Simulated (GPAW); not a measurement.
## Core-hole calculation of the O K edge in SrOsO3 (Pm-3m)

Aim: the near-edge shape at the O K edge of SrOsO3 (Pm-3m), and what the core hole does to it.

Method: X-ray absorption from dipole matrix elements to empty bands, plane-wave PAW LDA, without spin-orbit coupling, in GPAW 26.7.0.

Report form: the programs' logs are mostly left out.

## 1. Set-up

It takes space group Pm-3m (No. 221, cubic). The conventional cell has a = 3.992 Å, b = 3.992 Å, c = 3.992 Å, α = 90.00°, β = 90.00°, γ = 90.00°. Nearest to Os lie 6 O at 2.00 Å. Nearest to Sr lie 12 O at 2.82 Å. Nearest to O lie 2 Os at 2.00 Å and 4 Sr at 2.82 Å. Farther neighbours and most contacts between anions are not listed.

Structure file:

```xyz
5
Lattice="3.9924 0.0000 0.0000 0.0000 3.9924 0.0000 0.0000 0.0000 3.9924" Properties=species:S:1:pos:R:3 pbc="T T T"
Os    1.9962    1.9962    1.9962
Sr    0.0000    0.0000    0.0000
O     0.0000    1.9962    1.9962
O     1.9962    0.0000    1.9962
O     1.9962    1.9962    0.0000
```

## 2. Ground state of the crystal

The ground state comes first: it tells whether the system has a gap, which decides how the excited electron is treated.

scf.py

```python
import numpy as np
from ase import Atoms
from ase.parallel import parprint, paropen
from gpaw import GPAW, PW, FermiDirac, Mixer, MixerDif, setup_paths
from gpaw.test import gen
setup_paths.insert(0, '.')
gen('O', name='nch1s', xcname='LDA', corehole=(1, 0, 0), write_xml=True)
from gpaw.mpi import world
world.barrier()

atoms = Atoms('OsSrO3',
    cell=[[3.992358, 0, 0],
     [0, 3.992358, 0],
     [0, 0, 3.992358]],
    scaled_positions=[[0.5, 0.5, 0.5],
     [0, 0, 0],
     [0, 0.5, 0.5],
     [0.5, 0, 0.5],
     [0.5, 0.5, 0]],
    pbc=True)
atoms.calc = calc = GPAW(legacy_gpaw=True, mode=PW(500, force_complex_dtype=True), xc='LDA', setups={2: 'nch1s'},
    kpts={'size': (6, 6, 6), 'gamma': True}, occupations=FermiDirac(0.05),
    charge=0, mixer=Mixer(0.1, 5, 50), maxiter=150,
    convergence={'density': 0.0001, 'eigenstates': 1e-6}, txt='scf.txt')
energy = atoms.get_potential_energy() + calc.get_reference_energy()
ef = calc.get_fermi_level()
out = dict(energy=energy, fermi=ef, forces=atoms.get_forces().tolist())
parprint(f'all-electron energy {energy:.4f} eV, Fermi level {ef:.4f} eV')
ev = np.array([[calc.get_eigenvalues(k, s) for k in range(len(calc.get_ibz_k_points()))] for s in range(calc.get_number_of_spins())])
out['homo'], out['lumo'], out['counts'] = ev[ev < ef].max(), ev[ev > ef].min(), sorted(set((ev < ef).sum((0, 2)).tolist()))
out['filled'] = (ev[:, 0] < ef).sum(1).tolist()
import json
with paropen('out.json', 'w') as f:
    json.dump(out, f)
```

The run is started by

```bash
$ OMP_NUM_THREADS=1 mpirun -n 4 gpaw python scf.py
```

The job ended after 10 s (4 MPI ranks of Intel Xeon Platinum 8488C (Sapphire Rapids), shared host; peak memory 0.2 GiB).

The mesh shows no gap, so the system is treated as a metal and the core electron is put at the Fermi level (neutral cell).

## 3. Spectrum without a core hole, O atom 3

This cheap baseline ignores the attraction of the hole: it shows the absorber's empty states as they are in the ground state. The data set with a hole of occupation 0 only carries the core orbital.

The absorber has 2 Os at 2.00 Å (linear, site symmetry 4/mmm).

xas.py

```python
import numpy as np
from ase import Atoms
from ase.parallel import parprint, paropen
from gpaw import GPAW, PW, FermiDirac, Mixer, MixerDif, setup_paths
from gpaw.test import gen
setup_paths.insert(0, '.')
gen('O', name='nch1s', xcname='LDA', corehole=(1, 0, 0), write_xml=True)
from gpaw.mpi import world
world.barrier()

atoms = Atoms('OsSrO3',
    cell=[[3.992358, 0, 0],
     [0, 3.992358, 0],
     [0, 0, 3.992358]],
    scaled_positions=[[0.5, 0.5, 0.5],
     [0, 0, 0],
     [0, 0.5, 0.5],
     [0.5, 0, 0.5],
     [0.5, 0.5, 0]],
    pbc=True)
atoms.calc = calc = GPAW(legacy_gpaw=True, mode=PW(500, force_complex_dtype=True), xc='LDA', setups={2: 'nch1s'},
    kpts={'size': (9, 9, 9), 'gamma': True}, occupations=FermiDirac(0.1),
    charge=0, mixer=Mixer(0.1, 5, 50), maxiter=150,
    convergence={'density': 0.0001, 'eigenstates': 1e-6}, txt='scf.txt')
energy = atoms.get_potential_energy() + calc.get_reference_energy()
ef = calc.get_fermi_level()
out = dict(energy=energy, fermi=ef, forces=atoms.get_forces().tolist())
parprint(f'all-electron energy {energy:.4f} eV, Fermi level {ef:.4f} eV')
ev = np.array([[calc.get_eigenvalues(k, s) for k in range(len(calc.get_ibz_k_points()))] for s in range(calc.get_number_of_spins())])
out['homo'], out['lumo'], out['counts'] = ev[ev < ef].max(), ev[ev > ef].min(), sorted(set((ev < ef).sum((0, 2)).tolist()))
out['filled'] = (ev[:, 0] < ef).sum(1).tolist()

from ase.units import Ha
from gpaw.xas import dipole_matrix_elements
nb = int(calc.get_number_of_electrons() / 2) + 46
top, nb = nb, nb + 8 + nb // 12
nscf = calc.fixed_density(kpts={'size': (8, 8, 8), 'gamma': True}, nbands=nb,
    convergence={'bands': top, 'eigenstates': 5e-3}, maxiter=60, txt='nscf.txt')
cell = atoms.cell.array
ops = [cell.T @ U.T @ np.linalg.inv(cell.T) for U in nscf.wfs.kd.symmetry.op_scc]
E = np.arange(-25, 34, 0.1)
fwhm = np.interp(E, [4, 25], [0.9, 3.5])
Y, X, zero, highest = 0, 0, 1e9, 1e9
for spin in range(nscf.get_number_of_spins()):
    wfs = nscf.wfs
    mine = wfs.bd.get_slice()  # this rank's bands
    A = dipole_matrix_elements(wfs.setups[2])
    eps = np.zeros((wfs.kd.nibzkpts, nb))
    d = np.zeros((3, A.shape[1], wfs.kd.nibzkpts, nb), complex)
    for kpt in wfs.kpt_u:
        if kpt.s == spin and 2 in kpt.P_ani:
            eps[kpt.k, mine] = kpt.eps_n * Ha
            d[:, :, kpt.k, mine] = (kpt.weight * wfs.nspins / 2) ** 0.5 * np.inner(A, kpt.P_ani[2])
    world.sum(eps)
    world.sum(d)
    T = np.einsum('amkn,bmkn->abkn', d, d.conj()).real
    T = sum(np.einsum('ai,ijkn,bj->abkn', R, T, R) for R in ops) / len(ops)
    empty = eps > ef
    zero, highest = min(zero, eps[empty].min()), min(highest, eps[:, top - 1].min())
    lines = [(eps, T, empty)] if spin == 0 else lines + [(eps, T, empty)]
for eps, T, empty in lines:
    f = np.einsum('aakn->akn', T).reshape(3, -1)
    x = eps.ravel() - zero
    w = np.interp(x, E, fwhm) / 2.35482
    g = np.exp(-0.5 * ((E[:, None] - x) / w) ** 2) / (w * (2 * np.pi) ** 0.5)
    Y = Y + (f * empty.ravel()) @ g.T
    X = X + (f * ~empty.ravel()) @ g.T
out.update(E=E.round(2).tolist(), xas=Y.tolist(), xes=X.tolist(), zero=zero, valid=highest - zero, nk=len(eps), nb=nb)
for i in range(0, len(E), 10):
    parprint(f'{E[i]:7.2f}', *(f'{v:10.3e}' for v in Y[:, i]))
import json
with paropen('out.json', 'w') as f:
    json.dump(out, f)
```

The run is started by

```bash
$ OMP_NUM_THREADS=1 mpirun -n 4 gpaw python xas.py
```

It took 40 s on 4 MPI ranks; peak memory 0.32 GiB.

The O K spectrum, O atom 3, no core hole (energy from the lowest empty level; intensity scaled to a mean of 1 over the first 20 eV):

```tsv
E (eV)	intensity
-2.0	0.00
-1.0	0.02
0.0	1.45
1.0	0.58
2.0	0.42
3.0	0.43
4.0	1.22
5.0	2.04
6.0	2.36
7.0	1.09
8.0	0.67
9.0	0.89
10.0	1.17
11.0	1.50
12.0	1.50
13.0	1.11
14.0	0.58
15.0	0.36
16.0	0.43
17.0	0.64
18.0	0.82
19.0	0.87
20.0	0.75
21.0	0.59
22.0	0.46
23.0	0.36
24.0	0.32
25.0	0.34
26.0	0.40
27.0	0.47
28.0	0.55
29.0	0.66
30.0	0.78
31.0	0.91
32.0	0.99
```

Main maxima below 24 eV (height): 0.2 eV (1.63), 2.2 eV (0.43), 5.8 eV (2.41), 11.5 eV (1.56) and 18.7 eV (0.87). A K edge sees empty p states; the first features are O p mixed into the empty d states of the Os neighbours, and the broad ones above probably into the cations' higher empty bands.

The same matrix elements for filled bands give the O K emission of O atom 3 (ground-state approximation; energy from the lowest empty level, largest value 1):

```tsv
E (eV)	emission
-24.00	0.00
-23.25	0.00
-22.50	0.00
-21.75	0.00
-21.00	0.00
-20.25	0.00
-19.50	0.00
-18.75	0.00
-18.00	0.00
-17.25	0.00
-16.50	0.00
-15.75	0.00
-15.00	0.00
-14.25	0.00
-13.50	0.00
-12.75	0.00
-12.00	0.00
-11.25	0.00
-10.50	0.00
-9.75	0.01
-9.00	0.21
-8.25	0.27
-7.50	0.41
-6.75	0.53
-6.00	0.64
-5.25	0.34
-4.50	0.66
-3.75	0.95
-3.00	0.47
-2.25	0.10
-1.50	0.09
-0.75	0.18
0.00	0.15
0.75	0.01
1.50	0.00
2.25	0.00
3.00	0.00
```

Emission maxima: -8.6 eV (0.32), -6.2 eV (0.69), -4.0 eV (1.00) and -0.4 eV (0.21).

## 4. Reference energy of the supercell

The photon energy needs a difference of total energies, so the cell and mesh of the coming hole run are first run without a hole.

Changes to scf.py since step 2:

```diff
@@ -10,9 +10,14 @@
 
-atoms = Atoms('OsSrO3',
-    cell=[[3.992358, 0, 0],
-     [0, 3.992358, 0],
-     [0, 0, 3.992358]],
-    scaled_positions=[[0.5, 0.5, 0.5],
+atoms = Atoms('Os2Sr2O6',
+    cell=[[3.992358, 0, 3.992358],
+     [0, 3.992358, 3.992358],
+     [0, -3.992358, 3.992358]],
+    scaled_positions=[[0.5, 0.25, 0.75],
+     [0.5, 0.75, 0.25],
      [0, 0, 0],
      [0, 0.5, 0.5],
+     [0, 0.5, 0],
+     [0, 0, 0.5],
+     [0.5, 0, 0],
+     [0.5, 0.5, 0.5],
      [0.5, 0, 0.5],
@@ -20,4 +25,4 @@
     pbc=True)
-atoms.calc = calc = GPAW(legacy_gpaw=True, mode=PW(500, force_complex_dtype=True), xc='LDA', setups={2: 'nch1s'},
-    kpts={'size': (6, 6, 6), 'gamma': True}, occupations=FermiDirac(0.05),
+atoms.calc = calc = GPAW(legacy_gpaw=True, mode=PW(500, force_complex_dtype=True), xc='LDA', setups={4: 'nch1s'},
+    kpts={'size': (6, 6, 6), 'gamma': True}, occupations=FermiDirac(0.1),
     charge=0, mixer=Mixer(0.1, 5, 50), maxiter=150,
```

The run is started by

```bash
$ OMP_NUM_THREADS=1 mpirun -n 4 gpaw python scf.py
```

Run time: 65 s. Hardware: 4 MPI ranks; peak memory 0.29 GiB; 4.3 min of CPU time.

Reference energy: -1122355.810 eV with the cores included.

## 5. Spectrum with XCH, O atom 3

The holes are 5.6 Å apart. In GPAW the data set carries the hole's charge, so charge=0 means a charged cell and charge=-1 a neutral one. The excited electron is kept in the cell, where it fills the lowest empty states and screens the hole. After the field has converged, empty bands are computed with the density fixed and the dipole matrix elements are summed.

Changes to xas.py since step 3:

```diff
@@ -6,3 +6,3 @@
 setup_paths.insert(0, '.')
-gen('O', name='nch1s', xcname='LDA', corehole=(1, 0, 0), write_xml=True)
+gen('O', name='fch1s', xcname='LDA', corehole=(1, 0, 1), write_xml=True)
 from gpaw.mpi import world
@@ -10,9 +10,14 @@
 
-atoms = Atoms('OsSrO3',
-    cell=[[3.992358, 0, 0],
-     [0, 3.992358, 0],
-     [0, 0, 3.992358]],
-    scaled_positions=[[0.5, 0.5, 0.5],
+atoms = Atoms('Os2Sr2O6',
+    cell=[[3.992358, 0, 3.992358],
+     [0, 3.992358, 3.992358],
+     [0, -3.992358, 3.992358]],
+    scaled_positions=[[0.5, 0.25, 0.75],
+     [0.5, 0.75, 0.25],
      [0, 0, 0],
      [0, 0.5, 0.5],
+     [0, 0.5, 0],
+     [0, 0, 0.5],
+     [0.5, 0, 0],
+     [0.5, 0.5, 0.5],
      [0.5, 0, 0.5],
@@ -20,5 +25,5 @@
     pbc=True)
-atoms.calc = calc = GPAW(legacy_gpaw=True, mode=PW(500, force_complex_dtype=True), xc='LDA', setups={2: 'nch1s'},
-    kpts={'size': (9, 9, 9), 'gamma': True}, occupations=FermiDirac(0.1),
-    charge=0, mixer=Mixer(0.1, 5, 50), maxiter=150,
+atoms.calc = calc = GPAW(legacy_gpaw=True, mode=PW(500, force_complex_dtype=True), xc='LDA', setups={4: 'fch1s'},
+    kpts={'size': (6, 6, 6), 'gamma': True}, occupations=FermiDirac(0.1),
+    charge=-1, mixer=Mixer(0.1, 5, 50), maxiter=150,
     convergence={'density': 0.0001, 'eigenstates': 1e-6}, txt='scf.txt')
@@ -34,3 +39,3 @@
 from gpaw.xas import dipole_matrix_elements
-nb = int(calc.get_number_of_electrons() / 2) + 46
+nb = int(calc.get_number_of_electrons() / 2) + 89
 top, nb = nb, nb + 8 + nb // 12
@@ -40,3 +45,3 @@
 ops = [cell.T @ U.T @ np.linalg.inv(cell.T) for U in nscf.wfs.kd.symmetry.op_scc]
-E = np.arange(-25, 34, 0.1)
+E = np.arange(-6, 34, 0.1)
 fwhm = np.interp(E, [4, 25], [0.9, 3.5])
@@ -46,3 +51,3 @@
     mine = wfs.bd.get_slice()  # this rank's bands
-    A = dipole_matrix_elements(wfs.setups[2])
+    A = dipole_matrix_elements(wfs.setups[4])
     eps = np.zeros((wfs.kd.nibzkpts, nb))
@@ -50,5 +55,5 @@
     for kpt in wfs.kpt_u:
-        if kpt.s == spin and 2 in kpt.P_ani:
+        if kpt.s == spin and 4 in kpt.P_ani:
             eps[kpt.k, mine] = kpt.eps_n * Ha
-            d[:, :, kpt.k, mine] = (kpt.weight * wfs.nspins / 2) ** 0.5 * np.inner(A, kpt.P_ani[2])
+            d[:, :, kpt.k, mine] = (kpt.weight * wfs.nspins / 2) ** 0.5 * np.inner(A, kpt.P_ani[4])
     world.sum(eps)
```

The run is started by

```bash
$ OMP_NUM_THREADS=1 mpirun -n 4 gpaw python xas.py
```

Run time: 2.7 min. Hardware: 4 MPI ranks; peak memory 0.63 GiB; 11 min of CPU time.

The O K spectrum, O atom 3, excited-electron core hole (neutral cell) (energy from the lowest empty level; intensity scaled to a mean of 1 over the first 20 eV):

```tsv
E (eV)	intensity
-2.0	0.00
-1.5	0.00
-1.0	0.00
-0.5	0.06
0.0	0.31
0.5	0.53
1.0	0.64
1.5	0.78
2.0	0.89
2.5	0.83
3.0	1.08
3.5	1.77
4.0	2.64
4.5	2.83
5.0	2.32
5.5	1.54
6.0	0.78
6.5	0.47
7.0	0.49
7.5	0.66
8.0	0.97
8.5	1.23
9.0	1.32
9.5	1.39
10.0	1.50
10.5	1.50
11.0	1.33
11.5	1.12
12.0	0.94
12.5	0.74
13.0	0.54
13.5	0.39
14.0	0.31
14.5	0.32
15.0	0.38
15.5	0.49
16.0	0.62
16.5	0.74
17.0	0.85
17.5	0.93
18.0	0.96
18.5	0.94
19.0	0.87
19.5	0.77
20.0	0.67
20.5	0.58
21.0	0.51
21.5	0.46
22.0	0.42
22.5	0.39
23.0	0.38
23.5	0.39
24.0	0.41
24.5	0.45
25.0	0.50
25.5	0.55
26.0	0.61
26.5	0.68
27.0	0.75
27.5	0.82
28.0	0.89
28.5	0.97
29.0	1.03
29.5	1.08
30.0	1.12
30.5	1.14
31.0	1.14
31.5	1.13
32.0	1.11
```

Main maxima below 24 eV (height): 2.0 eV (0.89), 4.3 eV (2.88), 10.2 eV (1.53) and 18.1 eV (0.96). 

The total-energy difference is 534.46 eV. One term is added: -8.83 eV, since the hole is spin-paired here and a spin-polarised one costs that much less in the free atom (computed apart). The photon energy is then 525.63 eV. The functional leaves an error in such absolute values: in the free atom LDA prices this hole 4.1 eV below PBE (computed apart), and PBE is itself good to a few eV.

## 6. Reference energy of the cell

The cell changes for the next run, so it gets a reference energy of its own.

Changes to scf.py since step 4:

```diff
@@ -10,14 +10,9 @@
 
-atoms = Atoms('Os2Sr2O6',
-    cell=[[3.992358, 0, 3.992358],
-     [0, 3.992358, 3.992358],
-     [0, -3.992358, 3.992358]],
-    scaled_positions=[[0.5, 0.25, 0.75],
-     [0.5, 0.75, 0.25],
+atoms = Atoms('OsSrO3',
+    cell=[[3.992358, 0, 0],
+     [0, 3.992358, 0],
+     [0, 0, 3.992358]],
+    scaled_positions=[[0.5, 0.5, 0.5],
      [0, 0, 0],
      [0, 0.5, 0.5],
-     [0, 0.5, 0],
-     [0, 0, 0.5],
-     [0.5, 0, 0],
-     [0.5, 0.5, 0.5],
      [0.5, 0, 0.5],
@@ -25,3 +20,3 @@
     pbc=True)
-atoms.calc = calc = GPAW(legacy_gpaw=True, mode=PW(500, force_complex_dtype=True), xc='LDA', setups={4: 'nch1s'},
+atoms.calc = calc = GPAW(legacy_gpaw=True, mode=PW(500, force_complex_dtype=True), xc='LDA', setups={2: 'nch1s'},
     kpts={'size': (6, 6, 6), 'gamma': True}, occupations=FermiDirac(0.1),
```

The run is started by

```bash
$ OMP_NUM_THREADS=1 mpirun -n 4 gpaw python scf.py
```

The job ended after 11 s (4 MPI ranks; peak memory 0.2 GiB).

## 7. Spectrum with XCH, O atom 3

A smaller cell brings the holes closer; here they are 4.0 Å apart.

Changed against the first core-hole run: supercell atoms from 10 to 5.

Changes to xas.py since step 5:

```diff
@@ -10,14 +10,9 @@
 
-atoms = Atoms('Os2Sr2O6',
-    cell=[[3.992358, 0, 3.992358],
-     [0, 3.992358, 3.992358],
-     [0, -3.992358, 3.992358]],
-    scaled_positions=[[0.5, 0.25, 0.75],
-     [0.5, 0.75, 0.25],
+atoms = Atoms('OsSrO3',
+    cell=[[3.992358, 0, 0],
+     [0, 3.992358, 0],
+     [0, 0, 3.992358]],
+    scaled_positions=[[0.5, 0.5, 0.5],
      [0, 0, 0],
      [0, 0.5, 0.5],
-     [0, 0.5, 0],
-     [0, 0, 0.5],
-     [0.5, 0, 0],
-     [0.5, 0.5, 0.5],
      [0.5, 0, 0.5],
@@ -25,3 +20,3 @@
     pbc=True)
-atoms.calc = calc = GPAW(legacy_gpaw=True, mode=PW(500, force_complex_dtype=True), xc='LDA', setups={4: 'fch1s'},
+atoms.calc = calc = GPAW(legacy_gpaw=True, mode=PW(500, force_complex_dtype=True), xc='LDA', setups={2: 'fch1s'},
     kpts={'size': (6, 6, 6), 'gamma': True}, occupations=FermiDirac(0.1),
@@ -39,3 +34,3 @@
 from gpaw.xas import dipole_matrix_elements
-nb = int(calc.get_number_of_electrons() / 2) + 89
+nb = int(calc.get_number_of_electrons() / 2) + 46
 top, nb = nb, nb + 8 + nb // 12
@@ -51,3 +46,3 @@
     mine = wfs.bd.get_slice()  # this rank's bands
-    A = dipole_matrix_elements(wfs.setups[4])
+    A = dipole_matrix_elements(wfs.setups[2])
     eps = np.zeros((wfs.kd.nibzkpts, nb))
@@ -55,5 +50,5 @@
     for kpt in wfs.kpt_u:
-        if kpt.s == spin and 4 in kpt.P_ani:
+        if kpt.s == spin and 2 in kpt.P_ani:
             eps[kpt.k, mine] = kpt.eps_n * Ha
-            d[:, :, kpt.k, mine] = (kpt.weight * wfs.nspins / 2) ** 0.5 * np.inner(A, kpt.P_ani[4])
+            d[:, :, kpt.k, mine] = (kpt.weight * wfs.nspins / 2) ** 0.5 * np.inner(A, kpt.P_ani[2])
     world.sum(eps)
```

The run is started by

```bash
$ OMP_NUM_THREADS=1 mpirun -n 4 gpaw python xas.py
```

It took 27 s on 4 MPI ranks; peak memory 0.29 GiB.

These settings depart from the first run's and aren't meant as converged.

The scaled spectrum changes by 39 % r.m.s. A shift of -0.8 eV leaves 22 %. The highest intensity below 16 eV goes from 4.3 eV (2.88) to 3.3 eV (2.93).

```tsv
E (eV)	first run	this run
-2.0	0.00	0.00
-0.5	0.06	0.06
1.0	0.64	0.64
2.5	0.83	1.80
4.0	2.64	2.16
5.5	1.54	0.62
7.0	0.49	0.58
8.5	1.23	0.97
10.0	1.50	1.40
11.5	1.12	1.24
13.0	0.54	0.41
14.5	0.32	0.42
16.0	0.62	0.76
17.5	0.93	0.89
19.0	0.87	0.72
20.5	0.58	0.50
22.0	0.42	0.39
23.5	0.39	0.40
25.0	0.50	0.55
26.5	0.68	0.78
28.0	0.89	1.02
29.5	1.08	1.11
31.0	1.14	1.06
```

## 8. Reference energy of the supercell

The cell and cutoff change for the next run, so it gets a reference energy of its own.

Changes to scf.py since step 6:

```diff
@@ -10,9 +10,14 @@
 
-atoms = Atoms('OsSrO3',
-    cell=[[3.992358, 0, 0],
-     [0, 3.992358, 0],
-     [0, 0, 3.992358]],
-    scaled_positions=[[0.5, 0.5, 0.5],
+atoms = Atoms('Os2Sr2O6',
+    cell=[[3.992358, 0, 3.992358],
+     [0, 3.992358, 3.992358],
+     [0, -3.992358, 3.992358]],
+    scaled_positions=[[0.5, 0.25, 0.75],
+     [0.5, 0.75, 0.25],
      [0, 0, 0],
      [0, 0.5, 0.5],
+     [0, 0.5, 0],
+     [0, 0, 0.5],
+     [0.5, 0, 0],
+     [0.5, 0.5, 0.5],
      [0.5, 0, 0.5],
@@ -20,3 +25,3 @@
     pbc=True)
-atoms.calc = calc = GPAW(legacy_gpaw=True, mode=PW(500, force_complex_dtype=True), xc='LDA', setups={2: 'nch1s'},
+atoms.calc = calc = GPAW(legacy_gpaw=True, mode=PW(160, force_complex_dtype=True), xc='LDA', setups={4: 'nch1s'},
     kpts={'size': (6, 6, 6), 'gamma': True}, occupations=FermiDirac(0.1),
```

The run is started by

```bash
$ OMP_NUM_THREADS=1 mpirun -n 4 gpaw python scf.py
```

It took 17 s on 4 MPI ranks; peak memory 0.2 GiB.

The run finished; it serves as a test, and its numbers are not taken as the result.

(Continued in part 2 of 2.)

[Logs are printed without paths, hosts, clocks, repeated set-up lines and the standing remarks that a program may print on its own settings, such as how far it seeks lower states.]

[Hosts, paths, dates, database ids (printed as entryN), source tags and the programs' standing remarks are cut or masked in the printed files.]

[Lists of maxima count a maximum above −3 eV only where it reaches 4 % of the highest in the window and stands out from its surroundings by 2 % of it (1.5 % where it reaches 55 %); shoulders and weaker maxima are passed over, and of the rest the first, up to two pre-edge ones and the few strongest are named.]
